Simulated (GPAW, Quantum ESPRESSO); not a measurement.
# Near-edge structure at the Mo L₃ edge of MoP (P-6m2), part 2 of 2

What does one-electron theory with a core hole give for the Mo L₃ edge of MoP (P-6m2)?

GPAW 26.7.0; X-ray absorption from dipole matrix elements to empty bands, plane-wave PAW PBE.

So far. Step 2 (Ground state of the crystal): The mesh shows no gap, so the system is treated as a metal and the core electron is put at the Fermi level (neutral cell). Step 3 (Spectrum without a core hole, Mo atom 1): Main maxima below 30 eV (height): 1.8 eV (3.05), 10.6 eV (0.81) and 21.8 eV (0.54). At an L edge the dipole rule selects empty d (and weakly s) states on the absorber, and the strong line at the onset measures the empty part of its d band.

## 5. Spectrum with XCH, Mo atom 1

The holes are 5.6 Å apart. In GPAW the data set carries the hole's charge, so charge=0 means a charged cell and charge=-1 a neutral one. The excited electron is kept in the cell, where it fills the lowest empty states and screens the hole. After the field has converged, empty bands are computed with the density fixed and the dipole matrix elements are summed.

File xas.py:

```python
import numpy as np
from ase import Atoms
from ase.parallel import parprint, paropen
from gpaw import GPAW, PW, FermiDirac, Mixer, MixerDif, setup_paths
from gpaw.test import gen
setup_paths.insert(0, '.')
gen('Mo', name='fch2p', xcname='PBE', corehole=(2, 1, 1), write_xml=True)
from gpaw.mpi import world
world.barrier()

atoms = Atoms('Mo6P6',
    cell=[[-4.8345, 2.79119988, 0],
     [-4.8345, -2.79119988, 0],
     [0, 0, 6.382]],
    scaled_positions=[[0, 0, 0],
     [0.33333333, 0.33333333, 0],
     [0, 0, 0.5],
     [0.66666667, 0.66666667, 0],
     [0.33333333, 0.33333333, 0.5],
     [0.66666667, 0.66666667, 0.5],
     [0.33333333, 0.66666667, 0.25],
     [0.66666667, 0, 0.25],
     [0.33333333, 0.66666667, 0.75],
     [0, 0.33333333, 0.25],
     [0.66666667, 0, 0.75],
     [0, 0.33333333, 0.75]],
    pbc=True)
atoms.calc = calc = GPAW(legacy_gpaw=True, mode=PW(500, force_complex_dtype=True), xc='PBE', setups={0: 'fch2p'},
    kpts={'size': (5, 5, 4), 'gamma': True}, occupations=FermiDirac(0.1),
    charge=-1, mixer=Mixer(0.1, 5, 50), maxiter=150,
    convergence={'density': 0.0001, 'eigenstates': 1e-6}, txt='scf.txt')
energy = atoms.get_potential_energy() + calc.get_reference_energy()
ef = calc.get_fermi_level()
out = dict(energy=energy, fermi=ef, forces=atoms.get_forces().tolist())
parprint(f'all-electron energy {energy:.4f} eV, Fermi level {ef:.4f} eV')
ev = np.array([[calc.get_eigenvalues(k, s) for k in range(len(calc.get_ibz_k_points()))] for s in range(calc.get_number_of_spins())])
out['homo'], out['lumo'], out['counts'] = ev[ev < ef].max(), ev[ev > ef].min(), sorted(set((ev < ef).sum((0, 2)).tolist()))
out['filled'] = (ev[:, 0] < ef).sum(1).tolist()

from ase.units import Ha
from gpaw.xas import dipole_matrix_elements
nb = int(calc.get_number_of_electrons() / 2) + 135
top, nb = nb, nb + 8 + nb // 12
nscf = calc.fixed_density(kpts={'size': (7, 7, 5), 'gamma': True}, nbands=nb,
    convergence={'bands': top, 'eigenstates': 1e-5}, maxiter=60, txt='nscf.txt')
cell = atoms.cell.array
ops = [cell.T @ U.T @ np.linalg.inv(cell.T) for U in nscf.wfs.kd.symmetry.op_scc]
E = np.arange(-6, 34, 0.1)
fwhm = np.interp(E, [4, 25], [1.78, 3.5])
Y, X, zero, highest = 0, 0, 1e9, 1e9
for spin in range(nscf.get_number_of_spins()):
    wfs = nscf.wfs
    A = dipole_matrix_elements(wfs.setups[0])
    eps = np.zeros((wfs.kd.nibzkpts, nb))
    d = np.zeros((3, A.shape[1], wfs.kd.nibzkpts, nb), complex)
    for kpt in wfs.kpt_u:
        if kpt.s == spin and 0 in kpt.P_ani:
            eps[kpt.k] = kpt.eps_n * Ha
            d[:, :, kpt.k] = (kpt.weight * wfs.nspins / 2) ** 0.5 * np.inner(A, kpt.P_ani[0])
    world.sum(eps)
    world.sum(d)
    T = np.einsum('amkn,bmkn->abkn', d, d.conj()).real
    T = sum(np.einsum('ai,ijkn,bj->abkn', R, T, R) for R in ops) / len(ops)
    empty = eps > ef
    zero, highest = min(zero, eps[empty].min()), min(highest, eps[:, top - 1].min())
    lines = [(eps, T, empty)] if spin == 0 else lines + [(eps, T, empty)]
for eps, T, empty in lines:
    f = np.einsum('aakn->akn', T).reshape(3, -1)
    x = eps.ravel() - zero
    w = np.interp(x, E, fwhm) / 2.35482
    g = np.exp(-0.5 * ((E[:, None] - x) / w) ** 2) / (w * (2 * np.pi) ** 0.5)
    Y = Y + (f * empty.ravel()) @ g.T
    X = X + (f * ~empty.ravel()) @ g.T
out.update(E=E.round(2).tolist(), xas=Y.tolist(), xes=X.tolist(), zero=zero, valid=highest - zero, nk=len(eps), nb=nb)
for i in range(0, len(E), 10):
    parprint(f'{E[i]:7.2f}', *(f'{v:10.3e}' for v in Y[:, i]))
import json
with paropen('out.json', 'w') as f:
    json.dump(out, f)
```

Command:

```console
$ OMP_NUM_THREADS=1 mpirun -n 4 gpaw python xas.py
```

Numbers of over 12 decimals in the logs are rounded to 6 here.

The program printed:

```text
Input parameters:
  charge: -1
  convergence: {density: 0.0001,
                eigenstates: 1e-06}
  kpts: {gamma: True,
         size: (5, 5, 4)}
  maxiter: 150
  mixer: {backend: pulay,
          beta: 0.1,
          method: separate,
          nmaxold: 5,
          weight: 50}
  mode: {ecut: 500.0,
         force_complex_dtype: True,
         name: pw}
  occupations: {fixmagmom: False,
                name: fermi-dirac,
                width: 0.1}
  setups: {0: fch2p}
  xc: PBE

Initialize ...

[... PAW data sets ...]

Reference energy: -714067.211350  # eV

Spin-paired calculation

[... convergence settings ...]
Symmetries present (total): 4
  [... symmetry matrices ...]

100 k-points: 5 x 5 x 4 Monkhorst-Pack grid + [0.000000,0.000000,1/8]
27 k-points in the irreducible part of the Brillouin zone
       k-points in crystal coordinates                weights
   0:     0.00000000    0.00000000    0.00000000          1/100
   1:     0.00000000    0.00000000    0.25000000          2/100
   2:     0.00000000    0.00000000    0.50000000          1/100
   3:     0.20000000   -0.20000000    0.00000000          2/100
   4:     0.20000000   -0.20000000    0.25000000          4/100
   5:     0.20000000   -0.20000000    0.50000000          2/100
   6:     0.20000000    0.00000000    0.00000000          4/100
   7:     0.20000000    0.00000000    0.25000000          8/100
   8:     0.20000000    0.00000000    0.50000000          4/100
   9:     0.20000000    0.20000000    0.00000000          2/100
          ...
  26:     0.40000000    0.40000000    0.50000000          2/100

Wave functions: Plane wave expansion
  Cutoff energy: 500.000 eV
  Number of coefficients (min, max): 4348, 4421
  Pulay-stress correction: 0.000000 eV/Ang^3 (de/decut=0.000000)
  Using FFTW library
  Wavefunction extrapolation:
    Improved wavefunction reuse through dual PAW basis

Occupation numbers: Fermi-Dirac:
  width: 0.1000  # eV

Eigensolver
   Davidson(niter=2)

Densities:
  Coarse grid: 30*30*35 grid
  Fine grid: 60*60*70 grid
  Total Charge: 0.000000

Density mixing:
  Method: separate
  Backend: pulay
  Linear mixing parameter: 0.1
  old densities: 5
  Width of damping distribution: 1.1
  Damping of long wavelength oscillations: 50

[... Hamiltonian set-up ...]
Number of atoms: 12
Number of atomic orbitals: 102
Number of bands in calculation: 73
Number of valence electrons: 115
Bands to converge: occupied

... initialized

Initializing position-dependent things.

Density initialized from atomic densities
Creating initial wave functions:
  73 bands from LCAO basis set

                 P
           P       P

        Mo      Mo      Mo
                 P
           P       P

        Mo      Mo      Mo

Atomic positions and initial magnetic moments

Positions:
   0 Mo     0.000000    0.000000    0.000000    ( 0.0000,  0.0000,  0.0000)
   1 Mo    -3.223000    0.000000    0.000000    ( 0.0000,  0.0000,  0.0000)
   2 Mo     0.000000    0.000000    3.191000    ( 0.0000,  0.0000,  0.0000)
   3 Mo    -6.446000    0.000000    0.000000    ( 0.0000,  0.0000,  0.0000)
   4 Mo    -3.223000    0.000000    3.191000    ( 0.0000,  0.0000,  0.0000)
   5 Mo    -6.446000    0.000000    3.191000    ( 0.0000,  0.0000,  0.0000)
   6 P     -4.834500   -0.930400    1.595500    ( 0.0000,  0.0000,  0.0000)
   7 P     -3.223000    1.860800    1.595500    ( 0.0000,  0.0000,  0.0000)
   8 P     -4.834500   -0.930400    4.786500    ( 0.0000,  0.0000,  0.0000)
   9 P     -1.611500   -0.930400    1.595500    ( 0.0000,  0.0000,  0.0000)
  10 P     -3.223000    1.860800    4.786500    ( 0.0000,  0.0000,  0.0000)
  11 P     -1.611500   -0.930400    4.786500    ( 0.0000,  0.0000,  0.0000)

Unit cell:
           periodic     x           y           z      points  spacing
  1. axis:    yes   -4.834500    2.791200    0.000000    30     0.1612
  2. axis:    yes   -4.834500   -2.791200    0.000000    30     0.1612
  3. axis:    yes    0.000000    0.000000    6.382000    35     0.1823

  Lengths:   5.582400   5.582400   6.382000
  Angles:   90.000000  90.000000  60.000000

Effective grid spacing dv^(1/3) = 0.1762

iter:   1  -130.312759
iter:   2  -119.468382   -0.16  -1.05
iter:   3  -117.279637   -0.90  -1.23
iter:   4  -115.960152   -0.79  -1.33
iter:   5  -116.438959   -1.44  -1.52
iter:   6  -116.024702   -2.36  -1.63
iter:   7  -115.935894   -1.93  -1.86
iter:   8  -115.924646   -3.08  -2.31
iter:   9  -115.925994c  -3.44  -2.40
iter:  10  -115.924870c  -3.75  -2.87
iter:  11  -115.924648c  -4.49  -3.21
iter:  12  -115.924747c  -4.75  -3.31
iter:  13  -115.924431c  -5.10  -3.33
iter:  14  -115.924442c  -5.33  -3.75
iter:  15  -115.924449c  -6.32c -4.04c

Converged after 15 iterations.

Dipole moment: (-0.000000, 0.000005, -0.000000) |e|*Ang

Energy contributions relative to reference atoms: (reference = -714067.211350)

Kinetic:        -16.584551
Potential:       -3.311622
External:        +0.000000
XC:             -93.595370
Entropy (-ST):   -0.143904
Local:           -2.360954
SIC:             +0.000000
--------------------------
Free energy:   -115.996400
Extrapolated:  -115.924449

Showing only first 2 kpts
 Kpt  Band  Eigenvalues  Occupancy
  0    55     12.15708    1.87008
  0    56     12.15708    1.87008
  0    57     12.44786    0.88005
  0    58     12.44786    0.88005

  1    55     11.89727    1.98971
  1    56     11.89728    1.98971
  1    57     12.50221    0.62670
[...]
Fermi level: 12.42376

No gap
No difference between direct/indirect transitions

Forces in eV/Ang:
  0 Mo    0.00000   -0.00000    0.00000
  1 Mo    0.00012    0.00003    0.00000
  2 Mo    0.00000    0.00020    0.00000
  3 Mo   -0.00012    0.00003    0.00000
  4 Mo   -0.00004   -0.00005    0.00000
  5 Mo    0.00004   -0.00005    0.00000
  6 P    -0.00000   -0.05638   -0.02043
  7 P    -0.04871    0.02820   -0.02067
  8 P    -0.00000   -0.05638    0.02043
  9 P     0.04871    0.02820   -0.02067
 10 P    -0.04871    0.02820    0.02067
 11 P     0.04871    0.02820    0.02067
Scalar-relativistic atomic PBE calculation for Mo (Molybdenum, Z=42)
Core hole in 2p state (2p occupation: 5.0)
750 radial gridpoints.
|------------------------------------------------|
|------------------------------------------------|
[... the atom generator's iteration count ...]

Energy contributions:
-------------------------
Kinetic:    +4075.438731
XC:          -119.209936
Potential:  -7909.697617
-------------------------
Total:      -3953.468822

state      eigenvalue         ekin         rmax
-----------------------------------------------
1s^2.0 :  -733.906869   924.517908        0.023
2s^2.0 :  -106.400865   190.089731        0.129
2p^5.0 :   -95.964611   182.967324        0.103
3s^2.0 :   -18.866155    51.329851        0.378
3p^6.0 :   -15.332986    47.793629        0.370
3d^10.0:    -9.551490    43.130521        0.312
4s^2.0 :    -2.900268    11.909939        0.962
4p^6.0 :    -1.916661     9.786804        1.032
4d^5.0 :    -0.527519     5.302466        1.260
5s^1.0 :    -0.410285     1.607119        2.657
5p^0.0 :    -0.250231     0.991283        3.289
-----------------------------------------------
(units: Bohr and Hartree)

Generating PAW setup
Kinetic energy of the core from tauc = 4043.606873047512
Cutoffs:
rc(s)=2.340
rc(p)=2.450
rc(d)=2.450
rc(vbar)=2.340
rc(comp)=2.270
rc(nct)=2.450

Kinetic energy of the core states: 3964.778581
Charge: 1.0
Core electrons: 27.0
Valence electrons: 14.0
Pseudo-core charge: 0.000160
Shape function alpha=1.941
Pseudo-electron charge 6.114097
state    eigenvalue         norm
--------------------------------
4s(2) :    -2.900268     0.422828
5s(1) :    -0.410285     0.981063
4p(6) :    -1.916661     0.274419
5p(0) :    -0.250231     0.975993
4d(5) :    -0.527519     0.528141
*d    :     0.472481
--------------------------------

Diagonalizing with gridspacing h=0.050

state   all-electron     PAW
-------------------------------
4s:      -2.900268    -2.900927
4p:      -1.916661    -1.917897
4d:      -0.527519    -0.529399
*f:                   -0.027809
-------------------------------
all-electron energy -714183.1358 eV, Fermi level 12.4238 eV
[...]
31.00  7.118e-06  7.118e-06  7.210e-06
  32.00  6.493e-06  6.493e-06  6.550e-06
  33.00  5.863e-06  5.863e-06  5.757e-06
```

The Mo L₃ spectrum, Mo atom 1, excited-electron core hole (neutral cell) (energy from the lowest empty level; intensity scaled to a mean of 1 over the first 20 eV; polarised curves are means over the symmetry-equivalent atoms):

```
E (eV)  isotropic  ε ⊥ c  ε ∥ c
  -2.0       0.01   0.01   0.01
  -1.0       0.25   0.24   0.27
   0.0       1.80   1.70   1.99
   1.0       3.34   3.23   3.55
   2.0       2.65   2.63   2.69
   3.0       2.04   1.93   2.27
   4.0       1.39   1.34   1.49
   5.0       0.97   0.93   1.04
   6.0       0.67   0.66   0.70
   7.0       0.59   0.62   0.52
   8.0       0.67   0.72   0.55
   9.0       0.76   0.81   0.67
  10.0       0.80   0.80   0.81
  11.0       0.79   0.76   0.86
  12.0       0.66   0.64   0.71
  13.0       0.53   0.53   0.54
  14.0       0.53   0.54   0.51
  15.0       0.57   0.58   0.55
  16.0       0.52   0.52   0.51
  17.0       0.42   0.41   0.43
  18.0       0.39   0.38   0.40
  19.0       0.42   0.42   0.41
  20.0       0.49   0.50   0.46
  21.0       0.56   0.58   0.52
  22.0       0.55   0.57   0.52
  23.0       0.49   0.50   0.47
  24.0       0.42   0.43   0.42
  25.0       0.40   0.40   0.40
  26.0       0.40   0.39   0.40
  27.0       0.41   0.41   0.41
  28.0       0.45   0.45   0.45
  29.0       0.50   0.50   0.50
  30.0       0.52   0.52   0.53
  31.0       0.51   0.51   0.51
  32.0       0.46   0.46   0.47
```

Main maxima below 30 eV (height): 1.0 eV (3.34), 10.4 eV (0.81) and 21.4 eV (0.57). 

## 6. With and without the hole

Both curves are counted from their own zero, so only the shift of weight within the empty states shows.

```csv
E (eV),no hole,XCH
-2.0,0.01,0.01
-1.0,0.14,0.25
0.0,0.91,1.80
1.0,2.50,3.34
2.0,2.97,2.65
3.0,2.24,2.04
4.0,1.68,1.39
5.0,1.22,0.97
6.0,0.84,0.67
7.0,0.64,0.59
8.0,0.66,0.67
9.0,0.75,0.76
10.0,0.80,0.80
11.0,0.81,0.79
12.0,0.70,0.66
13.0,0.55,0.53
14.0,0.53,0.53
15.0,0.57,0.57
16.0,0.53,0.52
17.0,0.43,0.42
18.0,0.37,0.39
19.0,0.39,0.42
20.0,0.44,0.49
21.0,0.52,0.56
22.0,0.53,0.55
23.0,0.48,0.49
24.0,0.41,0.42
25.0,0.38,0.40
26.0,0.37,0.40
27.0,0.38,0.41
28.0,0.41,0.45
29.0,0.46,0.50
30.0,0.49,0.52
31.0,0.48,0.51
32.0,0.45,0.46
```

With each curve scaled to its own mean, the area from −2 to 6 eV with the hole is 12.8 against 12.1, and the centre of weight from −1 to 20 eV moves by -0.4 eV (first and strongest maxima below 20 eV: 1.8 eV (3.05) and 10.6 eV (0.81) without the hole, 1.0 eV (3.34) and 10.4 eV (0.81) with it); the shape changes all the same, by 24 % r.m.s.

## 7. Runs not followed above

These runs aren't followed: redraws of a spectrum that repeat one shown, runs with a planted fault or a state judged unsound, or a program's part that gave no sound spectrum.

| program | step | status | elapsed |
| --- | --- | --- | --- |
| Quantum ESPRESSO | ground state | converged | 4.8 s |
| Quantum ESPRESSO | no core hole | converged | 78 s |
| Quantum ESPRESSO | no core hole, redrawn | converged | 24 s |
| Quantum ESPRESSO | supercell ground state | converged | 58 s |
| Quantum ESPRESSO | core-hole potential | converged | 0.77 s |
| Quantum ESPRESSO | supercell with XCH | converged | 98 s |
| Quantum ESPRESSO | spectrum with XCH | timeout | 14 min |
| Quantum ESPRESSO | supercell with XCH | converged | 99 s |
| Quantum ESPRESSO | edge energy | converged | 0 s |

## 8. Summary of results

```json
{
  "absorber and edge": "Mo L₃, atom 1 of the ground-state input (counted from 1)",
  "surroundings": "6 P at 2.45 Å (trigonal prismatic, site symmetry -6m2)",
  "highest intensity below 24 eV": "1.0 eV above the zero, height 3.34"
}
```

What this shows: The Mo L₃ edge of atom 1, with 6 P at 2.45 Å (trigonal prismatic, site symmetry -6m2), has its highest intensity of the first 24 eV at 1.0 eV above the zero, 3.3 times the mean level of the first 20 eV (Gaussian full width 1.78 eV up to 4 eV, rising linearly to 3.5 eV at 25 eV). With each curve scaled to its own mean, the area from −2 to 6 eV with the hole is 12.8 against 12.1, and the centre of weight from −1 to 20 eV moves by -0.4 eV (first and strongest maxima below 20 eV: 1.8 eV (3.05) and 10.6 eV (0.81) without the hole, 1.0 eV (3.34) and 10.4 eV (0.81) with it); the shape changes all the same, by 24 % r.m.s. At the Mo L₃ edge of atom 1 polarisation matters most near 0.6 eV, where the curves differ by 0.4 on this scale. The same cell was also set up in Quantum ESPRESSO; that part failed, was judged unsound or used a data set known to give false states; its runs are listed without their results. 1 further run of this session is left out of this account as redundant. Only the L₃ part is meant: spin–orbit coupling of the core level isn't computed and the L₂ copy isn't added. The script folds with a Gaussian, whereas the core hole's own line is a Lorentzian, so the onset is too steep and the first peak too high. The holes are only 5.6 Å apart, so the shape is probably not converged with cell size; no larger cell was run here. Lifetime broadening is put in by hand, and intensities beyond about 20 eV depend on it and on the partial waves; weight that the partial waves miss at high energy is lost. The structure is a published determination, not relaxed.

[Banner, clock and machine lines of the logs are left out without a mark of their own.]

[Logs are printed without paths, hosts, clocks, repeated set-up lines and the standing remarks that a program may print on its own settings, such as how far it seeks lower states.]

[Hosts, paths, dates, database ids (printed as entryN), source tags and the programs' standing remarks are cut or masked in the printed files.]

[Lists of maxima count a maximum above −3 eV only where it reaches 4 % of the highest in the window and stands out from its surroundings by 2 % of it (1.5 % where it reaches 55 %); shoulders and weaker maxima are passed over, and of the rest the first, up to two pre-edge ones and the few strongest are named.]

[This study's Quantum ESPRESSO runs used version 7.5.]
